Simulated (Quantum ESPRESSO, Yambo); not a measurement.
AgBr (Fm-3m), treated twice.

The database entry behind the starting cell differs from later determinations by our own check (about 0.6 % short of the room-temperature cell), so it need not match the best structure at ambient conditions.

```cif
data_structure
_symmetry_space_group_name_H-M 'P 1'
_symmetry_Int_Tables_number 1
_cell_length_a 4.0590
_cell_length_b 4.0590
_cell_length_c 4.0590
_cell_angle_alpha 60.000
_cell_angle_beta 60.000
_cell_angle_gamma 60.000
_cell_volume 47.29
loop_
_atom_site_label
_atom_site_type_symbol
_atom_site_fract_x
_atom_site_fract_y
_atom_site_fract_z
_atom_site_occupancy
Ag1 Ag 0.00000 0.00000 0.00000 1
Br2 Br 0.50000 0.50000 0.50000 1
```

The cell and positions come from the Crystallography Open Database and are kept as given unless a step says otherwise.

The first (Yambo, G0W0 on PBE, norm-conserving files, 4×4×4 mesh, 245 bands, screening to 231.3 eV, Godby-Needs plasmon pole) moved the gap on the mesh from 0.67 eV to 2.09 eV.

Q: What gap does the second give (Yambo, one-shot COHSEX on PBE, norm-conserving files, 4×4×4 mesh, 245 bands, screening to 231.3 eV, static)?

2.74 eV, that is +0.66 eV from the first. The static limit lacks the factor Z and usually overshoots.

In the one-shot COHSEX run levels were corrected at 2 k points alone, so a gap called «on the mesh» is the least over those, and an edge elsewhere would be missed.

The 4×4×4 mesh is coarse for this cell, which bears on the long-range parts of exchange and screening.

Wall times in the study that this comes from, which may hold more runs than are used here (PBE, AgBr, 2 atoms, cutoff 76 Ry), all on 4 MPI ranks of Arm Neoverse V1, shared host:

| program | run | k-mesh | bands | wall time |
| --- | --- | --- | --- | --- |
| Quantum ESPRESSO's pw.x | SCF | 6×6×6 | – | 7.1 s |
| Quantum ESPRESSO's pw.x | states at fixed density | 4×4×4 | 575 | 1.7 min |

Each time is that of one step. Some steps read the files of earlier runs, which need not all be listed here.

[Paths, hosts, dates, memory and timing lines, banners, echoed tables and standing remarks are left out of the program output.]

[Logs are printed without paths, hosts, clocks, repeated set-up lines and the standing remarks that a program may print on its own settings, such as how far it seeks lower states.]

[Runs of the session that timed out or met a known fault of the program may be left out.]

[Hosts, paths, dates, database ids (printed as entryN), source tags and the programs' standing remarks are cut or masked in the printed files.]

[This study's Quantum ESPRESSO runs used version 7.5.]
